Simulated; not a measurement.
# Charge state −1 of B_Zn in ZnS (F-43m), part 2 of 2

Wanted: the geometry of B_Zn at charge −1 in ZnS (F-43m), and the states that it brings. We take a cell of 54 host atoms with 1 Zn taken out and 1 B put in.

Plane-wave PAW DFT, r2SCAN; relaxation and single points of a defect supercell at fixed charge in a uniform background.

So far: Set-up; Geometry, r2SCAN.

**3. Single point on the relaxed structure**

Level of this step: plane-wave PAW DFT, r2SCAN; single point of a charged defect supercell on the structure relaxed with r2SCAN; PAW set soft_1.

The relaxed structure is kept and the sampling changed to a 2×2×2 shifted mesh. This run also reports how far each state near the gap is spread, and the spin density at the nuclei.

The sampling is now a 2×2×2 shifted mesh.

Input file qm1_M2.point/input.yaml:

```yaml
crystal:
  checkpoint: "../qm1_M2.relax.run"
  host: checkpoint
total_charge: -1
basis:
  ecutwfc: 500
  xc_grid: 2
hamiltonian:
  xc: r2scan
  pseudopotentials: { kind: paw, paw: { folder: soft_1 } }
kpoints:
  mp_grid: { grid: [2, 2, 2], shift: [0.5, 0.5, 0.5] }
magnetization:
  spin_polarized: true
  initial_magnetization: 2
  spin_locking: { lock_magnetization: hard }
scf:
  occupations: { method: fermi_dirac, width: 0.01 }
  max_iter: 100
output:
  forces: true
  eigenvalues: true
  charged_corrections:
    epsilon: 6.09
    static_epsilon: 9.21
    defect_position: [0.666667, 0.333333, 0.666667]
  eigenstates: { localisation: true }
  populations: true
  efg: {}
checkpoint:
  read: "../qm1_M2.relax.run"
  write: "../qm1_M2.point.run"
  compress: false
  write_wavefunctions: false
  write_every: 100000
```

Run with:

```bash
dft run input.yaml --threads 4 --pin off --max-ram 15073MiB --backend cpu --events-out ev --progress --plain --runs-dir out
```

Numbers of over 12 decimals in the logs are rounded to 6 here.

The log of the run:

```text
[...]
crystal.checkpoint: the structure is that of <dir>, a `relax` run, at its step 11: its result, under r2scan at a charge of -1 e; 54 atoms read, 0 with a starting moment; crystal.structure_sha256 for this input is
[...]
Crystal: 54 atoms, lattice volume = 1057.178 Å³
Basis set: ecut = 500 eV, 26813 PW (Γ), exchange–correlation on 180×180×180 points (8 copies of the dense FFT grid, shifted against one another)
Bands: 294, of which v1, the nominal top of the filled ones, is band 239 counted from 1 (238 counted from 0)
Symmetry: 1 space group operations
[...]
k-points: 4 of 8 (time reversal used)
[...]
Stability of the state it starts from, as read at its close in the collinear treatment: not read, because the mixer in use, unlike msr1, does not test its closes by its own steps (another_mixer); its run was given moments
Starting moments: Σ|m| = 2 μB on 54 of 54 sites; this step starts from the density that it was given
[...]
SCF iter  14: F=-111121.442378 eV  HF=-111121.442378 eV  |F-HF|=6.55e-10  |Δ(HF+E_count)|=   1.77e-8  Δρ=6.97e-7 (↑6.26e-7 ↓6.97e-7)  dr2=1.48e-8  dr2_τ=1.56e-10  dr2_m=4.99e-10  M=2.000 μB ∫|m|=2.128 μB  ethr=1.75e-11  ⟨swp⟩=4.1  Hψ=7506  notcnv=0
SCF 1 converged in 14 iterations: F = -111121.442378 eV  dr2 = 1.48e-8
[...]
this state was not tested for a lower state beside it, because the mixer in use, unlike msr1, does not test its closes by its own steps (another_mixer; see scf.mixing.algorithm and scf.lower_state_search)
SCF converged after 14 iterations
Magnetization: 2.0000 μB (240.0000 up, 238.0000 down)
Absolute magnetization: 2.1426 μB (∫|ρ↑−ρ↓|, with the PAW one-centre terms)
[...]
Per-site moments (μB) at R_I (Å): [(0.00264259, 0.958248), (0.015587, 0.959119), (0.00198361, 0.959959), [... 51 left out ...]
Free energy (F): -111121.442378 eV
[...]
Internal energy: -111121.437877 eV  (E = F + TS)
E sigma→0 (E₀):  -111121.440128 eV
Entropy (-TS):   -0.004501 eV (-0.083 meV/atom)
Fermi energy:    8.726250 (↑ 8.934607, ↓ 6.994965) eV
[...]
--- Forces (eV/Å), atoms counted from 1 ---
  atom   1  Zn     0.05183234     0.02744472     0.05217851
  atom   2  S     -0.05448081    -0.05012909    -0.05224951
  [... 8 atoms left out ...]
  atom  11  Zn    -0.02774550     0.01402639     0.01799959
  [... 10 atoms left out ...]
  atom  22  S     -0.08387297    -0.11255143    -0.08279922
  [... 1 atom left out ...]
  atom  24  S      0.07278944    -0.02790971     0.02982846
  atom  25  Zn    -0.02086445     0.07790447     0.03201573
  [... 2 atoms left out ...]
  atom  28  S      0.02921666     0.00155399     0.03098862
  atom  29  Zn    -0.06337971     0.06213797     0.07712234
  [... 10 atoms left out ...]
  atom  40  S      0.02556893    -0.02754371     0.07839519
  [... 2 atoms left out ...]
  atom  43  Zn     0.01526299     0.01474399    -0.02937443
  [... 1 atom left out ...]
  atom  45  Zn     0.07884071     0.06345173    -0.06513132
  [... 1 atom left out ...]
  atom  47  B     -0.05752275     0.08734883    -0.06361418
  [... 7 atoms left out ...]
  max |Σ_I F_I| component: 1.10e-3 eV/Å
--- PAW observables at the nuclei: V_zz in 10²¹ V/m², potentials from the cell's mean, atoms counted from 1 ---
  [... 20 lines on atoms farther from the defect left out ...]
  atom  11  Zn V_zz =    -1.531014   η = 0.7283   by run symmetry: allowed
            electrostatic potential = -3942.179818 V   contact ρ = 169879.330512 e/Å³   contact ρ_s (e/Å³): all electrons +2.728859, valence +2.744745
  [... 20 lines on atoms farther from the defect left out ...]
  atom  22  S  V_zz =    +7.675702   η = 0.1834   by run symmetry: allowed
[...]
atom  24  S  V_zz =    +7.763649   η = 0.1819   by run symmetry: allowed
[...]
atom  25  Zn V_zz =    +1.429709   η = 0.7089   by run symmetry: allowed
[...]
atom  28  S  V_zz =    -6.479971   η = 0.0131   by run symmetry: allowed
[...]
atom  29  Zn V_zz =    +2.021823   η = 0.8337   by run symmetry: allowed
[...]
atom  40  S  V_zz =    +7.760015   η = 0.1822   by run symmetry: allowed
[...]
atom  43  Zn V_zz =    -1.541091   η = 0.7338   by run symmetry: allowed
[...]
atom  45  Zn V_zz =    +2.042503   η = 0.8271   by run symmetry: allowed
[...]
atom  47  B  V_zz =    -1.467687   η = 0.0706   by run symmetry: allowed
[...]
--- Charged-cell corrections in eV (Makov–Payne, q = -1.000 e, ε = 6.090 of the electrons, 9.210 with the ions) ---
[...]
E_corr1          = +0.335193  (monopole, q²α_M/2εL)
  F Makov-Payne    = n/a  (the rows are of the electrons' constant alone; dft place-levels tells what screens the charge)
[...]
--- Band table (eV; the first three rows and the last of 8) ---
[...]
[... further k-points left out ...]
--- Löwdin populations: 54 sites ---
  site symbol       q [e]    m [muB]
     0     Zn     10.6853     0.0074
     1      S      7.1297     0.0126
  [... 8 atoms left out ...]
    10     Zn     10.7216     0.0430
  [... 10 atoms left out ...]
    21      S      6.5711     0.0075
  [... 1 atom left out ...]
    23      S      6.5724     0.0125
    24     Zn     10.7308     0.0591
  [... 2 atoms left out ...]
    27      S      7.0955     0.0413
    28     Zn     10.7196     0.0420
  [... 10 atoms left out ...]
    39      S      6.5719     0.0125
  [... 2 atoms left out ...]
    42     Zn     10.7216     0.0429
  [... 1 atom left out ...]
    44     Zn     10.7195     0.0419
  [... 1 atom left out ...]
    46      B      3.4647     0.8803
  [... 7 atoms left out ...]
  spilling = 0.011188 (of n_electrons = 478.000000)
```

Wall time 8.6 min (4 threads of Intel Xeon Platinum 8259CL at 2.50GHz (Skylake/Cascade Lake), shared host); peak memory 8.1 GiB; 30 min of CPU time.

Under r2SCAN at a 2×2×2 shifted mesh the largest force component on this structure is 0.11 eV/Å, so it isn't at rest in these settings.

States next to the filling edge at the first k-point, on the run's own zero (eigenstates.tsv). The participation number counts the atoms that a state is spread over, of 54; bands count from 0.

| spin | band | energy (eV) | occupation | participation | largest share on | share |
| --- | --- | --- | --- | --- | --- | --- |
| down | 232 | 4.843 | 1.00 | 35.4 | S28 | 0.06 |
| down | 233 | 4.919 | 1.00 | 35.8 | S28 | 0.07 |
| down | 234 | 4.984 | 1.00 | 32.8 | S28 | 0.08 |
| down | 235 | 5.104 | 1.00 | 18.0 | S28 | 0.19 |
| down | 236 | 5.367 | 1.00 | 37.6 | S28 | 0.05 |
| down | 237 | 5.469 | 1.00 | 13.7 | S28 | 0.23 |
| down | 238 | 8.521 | 0.00 | 45.8 | Zn9 | 0.04 |
| down | 239 | 9.081 | 0.00 | 21.7 | B47 | 0.14 |
| down | 240 | 9.207 | 0.00 | 28.2 | B47 | 0.11 |
| down | 241 | 9.379 | 0.00 | 38.6 | Zn11 | 0.05 |
| down | 242 | 9.494 | 0.00 | 24.2 | Zn11 | 0.08 |
| up | 235 | 5.075 | 1.00 | 19.7 | S28 | 0.17 |
| up | 236 | 5.355 | 1.00 | 37.6 | S28 | 0.05 |
| up | 237 | 5.438 | 1.00 | 13.6 | S28 | 0.23 |
| up | 238 | 7.718 | 1.00 | 4.9 | B47 | 0.43 |
| up | 239 | 8.323 | 1.00 | 31.5 | B47 | 0.08 |
| up | 240 | 8.918 | 0.84 | 30.3 | Zn9 | 0.08 |
| up | 241 | 9.202 | 0.00 | 32.0 | B47 | 0.06 |
| up | 242 | 9.362 | 0.00 | 21.7 | Zn43 | 0.09 |
| up | 243 | 9.403 | 0.00 | 39.6 | Zn1 | 0.04 |
| up | 244 | 9.645 | 0.00 | 45.0 | Zn21 | 0.06 |
| up | 245 | 9.699 | 0.00 | 48.7 | Zn9 | 0.03 |

Valence electrons by atom (Löwdin), nearest atoms first, with the excess over far atoms of the same element, which can also hold differences between inequivalent host sites (the log counts sites from 0):

| atom | distance from the centre (Å) | electrons | excess |
| --- | --- | --- | --- |
| B47 | 0.61 | 3.465 | - |
| S22 | 2.04 | 6.571 | -0.570 |
| S40 | 2.06 | 6.572 | -0.569 |
| S24 | 2.06 | 6.572 | -0.569 |
| S28 | 2.37 | 7.095 | -0.046 |
| Zn11 | 3.72 | 10.722 | 0.036 |
| Zn43 | 3.72 | 10.722 | 0.036 |
| Zn29 | 3.73 | 10.720 | 0.034 |

The largest moments in the atoms' spheres: B47 0.37, S28 0.03, Zn9 0.03, Zn25 0.03, Zn11 0.02, Zn43 0.02 μB.

Contact couplings A = (2/3) μ0 ge μB gN μN ρs / (2S h), for each element's most abundant magnetic isotope:

| atom | isotope | distance from the centre (Å) | contact spin density (e/Å³) | A (MHz) |
| --- | --- | --- | --- | --- |
| B47 | 11B | 0.61 | 1.98 | 210.6 |
| Zn9 | 67Zn | 3.74 | 3.90 | 81.0 |
| Zn25 | 67Zn | 3.74 | 3.89 | 80.8 |
| S40 | 33S | 2.06 | 2.29 | 58.2 |
| S24 | 33S | 2.06 | 2.28 | 58.1 |
| Zn11 | 67Zn | 3.72 | 2.73 | 56.7 |
| Zn43 | 67Zn | 3.72 | 2.72 | 56.5 |
| Zn29 | 67Zn | 3.73 | 2.60 | 53.9 |
| Zn45 | 67Zn | 3.74 | 2.59 | 53.8 |
| S22 | 33S | 2.04 | 2.09 | 53.1 |

From the caveats of place-levels on the r2SCAN run of this state at a 2×2×2 shifted mesh, each cut to its opening words:

- charge −1 (2 μB): how wide its charge is, is not read beside other atoms or cores, and a band state would take no correction
- charge −1 (2 μB): a band-filling correction moves a carrier to the host's band edge, which changes its energy by -0.642 eV
- charge −1 (2 μB): its moments are held at its close (magnetization.spin_locking), by a field of 0.207 eV a Bohr magneton, and its energy and levels are of the state that this [...]
- charge −1 (2 μB): flagged: stability check not made

**4. Summary of results**

| Item | Value |
| --- | --- |
| charge | −1 |
| total moment | 2.00 μB, locked in the input |
| energy gained in the first finished relaxation of this state as set up | 1.82 eV, from the randomly displaced start |
| largest displacement from the ideal sites | 0.62 Å |
| neighbours of B47 | S 1.90, S 1.90, S 1.91, S 2.98, Zn 3.32, Zn 3.32, Zn 3.32 Å |
| move of B47 off its site | 0.62 Å |
| states at the filling edge | filled in part |

At charge −1 the cell relaxes by 1.82 eV from its start (a figure that depends in part on that start) in its first finished relaxation; after the last one (r2SCAN) atoms stand up to 0.62 Å from the ideal sites. place-levels (r2SCAN) holds charge −1 at 2 μB (lowest) and 0 μB (0.23 eV over the lowest), and puts (0/−1) at 2.70 eV (with band filling) (no change of the lowest state) above the valence top, with a gap of 2.70 eV. The energy fell by 1.820 eV from the randomly displaced start; against the sites as typed, B47 ends farthest off, by 0.62 Å, once the mean shift is taken out. B47 ends 0.61 Å from where it was put, so the defect's name tells the start alone. Against a neutral run at the same places, place-levels reads the difference in charge as wide (2.58 Å where it is widest against the cell, wide from 1.62 Å); the carrier so read can be that of either run. Under r2SCAN at a 2×2×2 shifted mesh, some levels at the filling edge are filled in part, under a smearing of 0.01 eV. Under r2SCAN at a 2×2×2 shifted mesh, the place-levels run that reads this state adds a band-filling term of -0.64 eV, which it does where it finds carriers beyond a band edge of the host. Keep in mind: r2SCAN makes the gap too small and tends to spread out bound carriers; force components of up to 0.11 eV/Å remain in a run at the final settings.

[Logs are printed without paths, hosts, clocks, repeated set-up lines and the standing remarks that a program may print on its own settings, such as how far it seeks lower states.]

[Hosts, paths, dates, database ids (printed as entryN), source tags and the programs' standing remarks are cut or masked in the printed files.]

[A defect's name tells the site on which it was built; relaxed atoms can leave that site.]

[For some hosts the program warned that the k-mesh of the response run may be too coarse for force constants and the static dielectric constant; such warnings are not shown here.]
